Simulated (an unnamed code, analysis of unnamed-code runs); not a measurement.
# How often does O try the jump in TiO2 (Pbcn)?

Aim: the prefactor of a hop in TiO2 (Pbcn) (V_O hop (2.6 Å), charge +2) from the modes of the moving atom at the start and at the top of a path found beforehand. Model: a cell of 96 host atoms with 1 O taken out.

Program: the unnamed code. Level of theory: plane-wave PAW DFT, PBEsol; finite-difference force constants of the moving atom alone. Results are calculated unless marked as measured.

### Step 1. The structure

The cell holds 95 atoms: 32 Ti and 63 O. Its edges and angles: a = 9.076 Å, b = 10.990 Å, c = 9.758 Å, α = 90.0°, β = 90.0°, γ = 90.0°. It derives from TiO2 (space group Pbcn). Nearest the centre at fractional (0.500, 0.559, 0.625): O93 at 1.17 Å, Ti61 at 1.76 Å, O53 at 2.24 Å, O19 at 2.28 Å, Ti87 at 2.44 Å, O83 at 2.49 Å, Ti86 at 2.51 Å, O45 at 2.51 Å. The cell carries charge +2.

The cell's shortest repeat is 9.1 Å.

### Step 2. Vibrations of the moving atom at the start point

Harmonic transition-state theory takes the prefactor from the modes at the minimum and at the top. Only the moving atom is displaced, by 0.02 Å, which takes six displaced runs and a reference; the host's atoms are held.

File qp2.start.modes/input.yaml:

```yaml
crystal:
  lattice:
    - [9.07556403, 0.0, 0.0]
    - [0.0, 10.98982655, 0.0]
    - [0.0, 0.0, 9.75788854]
  atoms:
    - { symbol: Ti, position: [0.2543975, 0.33861026, 0.37587436] }
    - { symbol: Ti, position: [0.0043269, 0.41212909, 0.1286938] }
[... 3 atom lines left out ...]
    - { symbol: O, position: [0.11760441, 0.4414752, 0.46075348] }
    - { symbol: O, position: [0.3896836, 0.44445843, 0.29127539] }
[... 5 atom lines left out ...]
    - { symbol: Ti, position: [0.24745744, 0.33810557, 0.87225489] }
    - { symbol: Ti, position: [6.054e-05, 0.4124091, 0.62344619] }
[... 2 atom lines left out ...]
    - { symbol: O, position: [0.36487915, 0.31401117, 0.54042205] }
[... 1 atom line left out ...]
    - { symbol: O, position: [0.38372062, 0.44160279, 0.78368016] }
    - { symbol: O, position: [0.13546383, 0.3082472, 0.70901152] }
    - { symbol: O, position: [0.3659638, 0.19168474, 0.78945267] }
[... 3 atom lines left out ...]
    - { symbol: Ti, position: [0.25166977, 0.83535234, 0.37348592] }
[... 7 atom lines left out ...]
    - { symbol: O, position: [0.36534816, 0.68792854, 0.29251968] }
[... 1 atom line left out ...]
    - { symbol: O, position: [0.38625488, 0.55667574, 0.03867525] }
    - { symbol: O, position: [0.13861214, 0.68644189, 0.46235622] }
    - { symbol: Ti, position: [0.25610967, 0.84108073, 0.88846741] }
[... 1 atom line left out ...]
    - { symbol: Ti, position: [0.2220856, 0.6909039, 0.64132503] }
[... 1 atom line left out ...]
    - { symbol: O, position: [0.36400576, 0.80192968, 0.54301589] }
[... 1 atom line left out ...]
    - { symbol: O, position: [0.38516257, 0.94020914, 0.79159905] }
    - { symbol: O, position: [0.12626148, 0.81433286, 0.71779051] }
    - { symbol: O, position: [0.36059087, 0.69179907, 0.79001968] }
    - { symbol: O, position: [0.11282879, 0.55953234, 0.70921057] }
    - { symbol: O, position: [0.13662007, 0.69105125, 0.961314] }
    - { symbol: Ti, position: [0.74754732, 0.33830306, 0.37675264] }
[... 4 atom lines left out ...]
    - { symbol: O, position: [0.60465679, 0.44552985, 0.4613603] }
[... 5 atom lines left out ...]
    - { symbol: O, position: [0.63388032, 0.19268487, 0.46331042] }
    - { symbol: Ti, position: [0.75912748, 0.33601675, 0.88244273] }
    - { symbol: Ti, position: [0.5123951, 0.39995194, 0.63490074] }
[... 2 atom lines left out ...]
    - { symbol: O, position: [0.86218511, 0.30971749, 0.54165512] }
    - { symbol: O, position: [0.6132454, 0.43921936, 0.95552655] }
    - { symbol: O, position: [0.88564738, 0.44011839, 0.79061835] }
    - { symbol: O, position: [0.6393815, 0.30093815, 0.7154496] }
[... 4 atom lines left out ...]
    - { symbol: Ti, position: [0.74870342, 0.83702015, 0.37507754] }
[... 2 atom lines left out ...]
    - { symbol: Ti, position: [0.51938872, 0.58532889, 0.3490699] }
[... 1 atom line left out ...]
    - { symbol: O, position: [0.61371408, 0.93994321, 0.46076842] }
[... 3 atom lines left out ...]
    - { symbol: O, position: [0.62272768, 0.55765943, 0.19925973] }
[... 1 atom line left out ...]
    - { symbol: O, position: [0.63463077, 0.68908548, 0.45692662] }
    - { symbol: Ti, position: [0.74667951, 0.83775576, 0.86979903] }
    - { symbol: Ti, position: [0.49763795, 0.91200995, 0.62436244] }
    - { symbol: Ti, position: [0.74773786, 0.66071303, 0.6235303] }
    - { symbol: Ti, position: [0.49679486, 0.58779518, 0.87331169] }
    - { symbol: O, position: [0.86278908, 0.80778178, 0.54074818] }
[... 2 atom lines left out ...]
    - { symbol: O, position: [0.63357749, 0.80703746, 0.70774045] }
    - { symbol: O, position: [0.86107215, 0.68837385, 0.7889385] }
    - { symbol: O, position: [0.60147454, 0.55724029, 0.69895052] }
    - { symbol: O, position: [0.88433778, 0.55811553, 0.54004409] }
    - { symbol: O, position: [0.63555673, 0.68947992, 0.95629674] }
  symmetry: { detect: false }
total_charge: 2
basis:
  ecutwfc: 420
  xc_grid: 2
hamiltonian:
  xc: pbesol
kpoints:
  mp_grid: { grid: [1, 1, 1], shift: [0.25, 0.25, 0.25] }
scf:
  occupations: { method: fixed }
  max_iter: 150
phonons:
  supercell: [1, 1, 1]
  displaced_sites: [92]
  amplitude: 0.02
```

Run with:

```
> dft run input.yaml --threads 32 --pin off --max-ram 84787MiB --backend cuda --events-out ev --progress --plain --runs-dir out --max-vram 78GiB
```

Numbers of over 12 decimals in the logs are rounded to 6 here.

The program printed:

```text
[... repeated set-up lines and file paths are left out, and long positions are rounded to six places ...]
Engine: dft, aarch64-unknown-linux-gnu
Pseudopotentials: kind: paw
Pseudopotential: Ti, paw, valence charge 12, recommended cutoff 420 eV (normal), Ti.paw
Pseudopotential: O, paw, valence charge 6, recommended cutoff 420 eV (normal), O.paw
Functional definition: PBEsol
  exchange = pbesol_x
  correlation = pbesol_c
[...]
Crystal: 95 atoms, lattice volume = 973.241 Å³
Basis set: ecut = 420 eV, 19047 PW (Γ), exchange–correlation on 128×150×144 points (8 copies of the dense FFT grid, shifted against one another)
Bands: 475, of which v1, the nominal top of the filled ones, is band 380 counted from 1 (379 counted from 0)
Symmetry: 1 space group operations
k-points: 1
Non-local potential: Ti, projectors of the file, l = 0: 3, l = 1: 2, l = 2: 3, l = 3: 1
Non-local potential: O, projectors of the file, l = 0: 2, l = 1: 2, l = 2: 1
PAW form: soft (Blöchl's): semilocal exchange-correlation on the pseudo side does not see the compensation charge
PAW frozen core: Ti, regenerated for the run's functional, and the local potential with it (the file was generated under x = pbe(κ = 0.804, μ = 0.219515), c = pbe(β = 0.066725))
PAW frozen core: O, regenerated for the run's functional, and the local potential with it (the file was generated under x = pbe(κ = 0.804, μ = 0.219515), c = pbe(β = 0.066725))
PAW one-centre angular grid: Ti, 590 points (default); XC on 64 Gauss nodes
PAW one-centre angular grid: O, 110 points (default); XC on 64 Gauss nodes
Initial density: superposition of atomic densities (neutral atoms scaled as one to the charged cell's electrons: chi_scale 0, normalization atom), corrected by the library's trained network
Initial wavefunctions: pseudopotential atomic-orbital guess
[...]
Functional: x = pbesol(κ = 0.804, μ = 0.123457), c = pbesol(β = 0.046)
SCF iter   1: F=—  HF=-114654.718151 eV  |F-HF|=—  |Δ(HF+E_count)|=         —  Δρ=1.89e-2  dr2=3.21e0  ethr=1.77e-3  ⟨swp⟩=3.0  Hψ=1545  notcnv=0  defer=75
preconditioner: auto → Resta (q_TF=auto, 2.618 Å⁻¹)  ε∞=9.0  [insulator: Δε(μ)=2.631 eV  Ē_g=9.469 eV  n_scr=282 (ndim 8)  ℏωp=26.7 eV  f_vac=0.023  ε∞_Penn≈9.0]
SCF iter   2: F=—  HF=-114654.279780 eV  |F-HF|=—  |Δ(HF+E_count)|=   4.38e-1  Δρ=9.65e-3  dr2=7.82e-1  ethr=4.23e-4  ⟨swp⟩=2.0  Hψ=749  notcnv=0  defer=82
[...]
SCF iter  16: F=-114654.159286 eV  HF=-114654.159286 eV  |F-HF|=2.91e-11  |Δ(HF+E_count)|=  2.62e-10  Δρ=1.19e-7  dr2=1.74e-10  ethr=1.00e-12  ⟨swp⟩=10.0  Hψ=1979  notcnv=0
SCF 1 converged in 16 iterations: F = -114654.159286 eV  dr2 = 1.74e-10
  greatest PAW one-centre occupation: 0.999 electrons in one spin orbital (limit 2), on the Ti atom at site 73 (counted from 0), in its partial waves of l = 0
[...]
iter 1 solved again at ethr=2.57e-7 eV; its pass at ethr=3.10e-3 eV (dr2=1.96e-3 eV) is discarded
SCF iter   1: F=—  HF=-114654.152498 eV  |F-HF|=—  |Δ(HF+E_count)|=         —  Δρ=3.42e-4  dr2=1.74e-3  ethr=2.57e-7  ⟨swp⟩=3.0  Hψ=1580  notcnv=0  defer=79
SCF iter   2: F=—  HF=-114654.155234 eV  |F-HF|=—  |Δ(HF+E_count)|=   2.74e-3  Δρ=1.79e-4  dr2=3.32e-4  ethr=2.29e-7  ⟨swp⟩=2.0  Hψ=773  notcnv=0  defer=89
[...]
SCF iter  13: F=-114654.156967 eV  HF=-114654.156967 eV  |F-HF|=2.91e-11  |Δ(HF+E_count)|=  2.91e-11  Δρ=4.72e-8  dr2=2.93e-11  ethr=1.00e-12  ⟨swp⟩=4.0  Hψ=1425  notcnv=0
SCF 2 converged in 13 iterations: F = -114654.156967 eV  dr2 = 2.93e-11
[...]
iter 1 solved again at ethr=1.22e-9 eV; its pass at ethr=3.10e-3 eV (dr2=9.28e-6 eV) is discarded
[...]
SCF iter   8: F=-114654.157061 eV  HF=-114654.157061 eV  |F-HF|=0.00e0  |Δ(HF+E_count)|=  8.73e-11  Δρ=6.76e-8  dr2=3.77e-11  ethr=1.00e-12  ⟨swp⟩=4.0  Hψ=1427  notcnv=0
SCF 3 converged in 8 iterations: F = -114654.157061 eV  dr2 = 3.77e-11
[...]
iter 1 solved again at ethr=2.08e-7 eV; its pass at ethr=3.10e-3 eV (dr2=1.58e-3 eV) is discarded
[...]
SCF 4 converged in 12 iterations: F = -114654.156540 eV  dr2 = 7.91e-11
[...]
SCF 5 converged in 8 iterations: F = -114654.156672 eV  dr2 = 5.87e-11
[...]
SCF 6 converged in 12 iterations: F = -114654.156999 eV  dr2 = 5.74e-11
[...]
SCF 7 converged in 8 iterations: F = -114654.157030 eV  dr2 = 4.41e-11
SCF converged after 16 iterations
[...]
--- Phonons: 6 displaced members + reference (amplitude 0.02 Å, Σ member SCF iterations 61) ---
  symmetry images taken by strict's conditions (phonons.symmetry_images: auto; settled by no image being taken that strict refuses)
  force constants formed among 1 of 95 sites (O 92); the other 94 at rest. The modes move the named sites alone.
  the frequencies, the zero-point energy and the sums are of the block with the acoustic sum rule laid on its rows. Row sums over every site: 7.4e-5 eV/Å² at the most
  transpose residual: 1.3e-3 eV/Å²
  largest component of a force at the reference: 4.5e-3 eV/Å on a named site, 1.7e-2 eV/Å on a site at rest
  frequencies among the named sites at Γ of the cell (cm⁻¹): 268.94 457.49 576.46
  unstable modes among the named sites: 0
  frequencies as built, with no sum rule (cm⁻¹): 268.95 457.49 576.46
  zero-point energy: 0.080769 eV/cell   skipped modes (ω ≤ 0): 0
  not written: the harmonic force-constant file, the file of eigenvectors (these modes' are written with the force constants), the density of states and the dispersion, which are of every site
```

Wall time 5.4 s (1 × NVIDIA GB200 with 32 threads of Arm Neoverse V2, shared host); peak memory 1.8 GiB; 15 s of CPU time.

In the SCF lines HF is the Harris–Foulkes energy and dr2 the Hartree energy of the density residual, in eV; the loop may stop once dr2 is under the threshold and the program's other checks hold. Hψ counts applications of the Hamiltonian.

Numbers from this step:

| Item | Value |
| --- | --- |
| free energy | -114654.1593 eV |
| frequencies of moving atom | 268.9, 457.5, 576.5 cm⁻¹ (negative: imaginary) |

The three modes are 269, 457 and 576 cm⁻¹: all real, a minimum for this atom with the others held.

### Step 3. Vibrations of the moving atom at the top of the path

The same at the top, where the mode along the path should be imaginary.

File qp2.top.modes/input.yaml:

```yaml
crystal:
  lattice:
    - [9.07556403, 0.0, 0.0]
    - [0.0, 10.98982655, 0.0]
    - [0.0, 0.0, 9.75788854]
  atoms:
    - { symbol: Ti, position: [0.24792447, 0.33840644, 0.37218481] }
    - { symbol: Ti, position: [0.00070921, 0.411496, 0.12543826] }
[... 16 atom lines left out ...]
    - { symbol: O, position: [0.38800067, 0.43413617, 0.79891672] }
[... 19 atom lines left out ...]
    - { symbol: Ti, position: [0.23894906, 0.68192843, 0.63998958] }
[... 1 atom line left out ...]
    - { symbol: O, position: [0.36824806, 0.80502529, 0.54454293] }
[... 3 atom lines left out ...]
    - { symbol: O, position: [0.35764721, 0.6956329, 0.80436312] }
[... 7 atom lines left out ...]
    - { symbol: O, position: [0.61314983, 0.43497317, 0.45262951] }
[... 7 atom lines left out ...]
    - { symbol: Ti, position: [0.50047649, 0.40486486, 0.62561074] }
[... 13 atom lines left out ...]
    - { symbol: Ti, position: [0.51842245, 0.58275858, 0.36678916] }
[... 7 atom lines left out ...]
    - { symbol: O, position: [0.64343951, 0.69501933, 0.44748515] }
[... 2 atom lines left out ...]
    - { symbol: Ti, position: [0.76396435, 0.6825309, 0.6108005] }
    - { symbol: Ti, position: [0.48331934, 0.5827746, 0.88258055] }
[... 3 atom lines left out ...]
    - { symbol: O, position: [0.63369731, 0.80506963, 0.70631312] }
[... 1 atom line left out ...]
    - { symbol: O, position: [0.49925302, 0.57014393, 0.62663341] }
[... 1 atom line left out ...]
    - { symbol: O, position: [0.63466042, 0.68567398, 0.9534171] }
  symmetry: { detect: false }
total_charge: 2
basis:
  ecutwfc: 420
  xc_grid: 2
hamiltonian:
  xc: pbesol
kpoints:
  mp_grid: { grid: [1, 1, 1], shift: [0.25, 0.25, 0.25] }
scf:
  occupations: { method: fixed }
  max_iter: 150
phonons:
  supercell: [1, 1, 1]
  displaced_sites: [92]
  amplitude: 0.02
```

The program printed:

```text
[...]
Crystal: 95 atoms, lattice volume = 973.241 Å³
Basis set: ecut = 420 eV, 19047 PW (Γ), exchange–correlation on 128×150×144 points (8 copies of the dense FFT grid, shifted against one another)
Bands: 475, of which v1, the nominal top of the filled ones, is band 380 counted from 1 (379 counted from 0)
[... 1 set-up line as in the run before ...]
k-points: 1
[...]
SCF iter   1: F=—  HF=-114653.346296 eV  |F-HF|=—  |Δ(HF+E_count)|=         —  Δρ=1.88e-2  dr2=3.20e0  ethr=1.77e-3  ⟨swp⟩=3.0  Hψ=1543  notcnv=0  defer=77
[...]
SCF iter   2: F=—  HF=-114652.909707 eV  |F-HF|=—  |Δ(HF+E_count)|=   4.37e-1  Δρ=9.63e-3  dr2=7.77e-1  ethr=4.21e-4  ⟨swp⟩=2.0  Hψ=749  notcnv=0  defer=82
[...]
SCF iter  15: F=-114652.788485 eV  HF=-114652.788485 eV  |F-HF|=4.51e-10  |Δ(HF+E_count)|=  3.64e-10  Δρ=2.65e-7  dr2=8.82e-10  ethr=1.00e-12  ⟨swp⟩=11.0  Hψ=1985  notcnv=0
SCF 1 converged in 15 iterations: F = -114652.788485 eV  dr2 = 8.82e-10
[...]
SCF iter   2: F=—  HF=-114652.783411 eV  |F-HF|=—  |Δ(HF+E_count)|=   3.14e-5  Δρ=1.71e-4  dr2=2.29e-4  ethr=7.00e-8  ⟨swp⟩=2.0  Hψ=588  notcnv=0  defer=77
[...]
SCF iter  12: F=-114652.788092 eV  HF=-114652.788092 eV  |F-HF|=5.82e-11  |Δ(HF+E_count)|=  2.91e-11  Δρ=7.30e-8  dr2=5.78e-11  ethr=1.00e-12  ⟨swp⟩=4.0  Hψ=1447  notcnv=0
SCF 2 converged in 12 iterations: F = -114652.788092 eV  dr2 = 5.78e-11
[...]
SCF iter   8: F=-114652.788102 eV  HF=-114652.788102 eV  |F-HF|=1.46e-11  |Δ(HF+E_count)|=  1.46e-11  Δρ=5.33e-8  dr2=4.42e-11  ethr=1.00e-12  ⟨swp⟩=4.0  Hψ=1363  notcnv=0
SCF 3 converged in 8 iterations: F = -114652.788102 eV  dr2 = 4.42e-11
[...]
SCF iter  13: F=-114652.784377 eV  HF=-114652.784377 eV  |F-HF|=2.91e-11  |Δ(HF+E_count)|=    0.00e0  Δρ=4.70e-8  dr2=2.65e-11  ethr=1.00e-12  ⟨swp⟩=4.0  Hψ=1373  notcnv=0
SCF 4 converged in 13 iterations: F = -114652.784377 eV  dr2 = 2.65e-11
[...]
SCF 5 converged in 9 iterations: F = -114652.783891 eV  dr2 = 3.85e-11
[...]
SCF 6 converged in 12 iterations: F = -114652.787609 eV  dr2 = 4.31e-11
[...]
SCF 7 converged in 7 iterations: F = -114652.787647 eV  dr2 = 9.04e-11
SCF converged after 15 iterations
[...]
transpose residual: 4.9e-4 eV/Å²
[...]
frequencies among the named sites at Γ of the cell (cm⁻¹): -135.08 352.20 608.27
  unstable modes among the named sites: 1
  frequencies as built, with no sum rule (cm⁻¹): -135.08 352.20 608.27
  zero-point energy: 0.059542 eV/cell   skipped modes (ω ≤ 0): 1, of them read as no rigid motion or as one in doubt: 1 (1.000e0 modes/cell left out, lowest -135.08 cm⁻¹)
[...]
```

Wall time 5.3 s (1 × NVIDIA GB200 with 32 threads); peak memory 1.9 GiB.

This step gave:

| Property | Result |
| --- | --- |
| free energy | -114652.7885 eV |
| frequencies of moving atom | -135.1, 352.2, 608.3 cm⁻¹ (negative: imaginary) |

The three modes are 135i, 352 and 608 cm⁻¹: one imaginary, a saddle of first order for this atom with the others held.

### Step 4. Attempt frequency and hop rate

Analysis of the runs above: harmonic transition-state theory from the moving atom's modes alone (Vineyard), PBEsol.

It gives:

- attempt frequency: 9.925 THz

Table of hop rate by temperature:

| temperature (K) | hop rate (1/s) |
| --- | --- |
| 200 | 2.8e-22 |
| 300 | 9.3e-11 |
| 400 | 5.3e-5 |
| 600 | 30.4 |
| 800 | 22965 |
| 1000 | 1.2e6 |

### Step 5. Outcome

```yaml
attempt_frequency_attempt_frequency_and_hop_rate: 9.93 THz
```

**Reading.** The attempt frequency, the product of the three frequencies at the start over that of the two real ones at the top (Vineyard), is 9.9 THz. With the barrier of 1.37 eV it gives 3.0e+01 hops a second at 600 K along this one path; equivalent neighbouring sites multiply that. The host's atoms were held, though they move along the path too, so the prefactor is rough. What this leaves open: one k-point off the zone centre stands for the whole zone.

[Logs are printed without paths, hosts, clocks, repeated set-up lines and the standing remarks that a program may print on its own settings, such as how far it seeks lower states.]

[Hosts, paths, dates, database ids (printed as entryN), source tags and the programs' standing remarks are cut or masked in the printed files.]
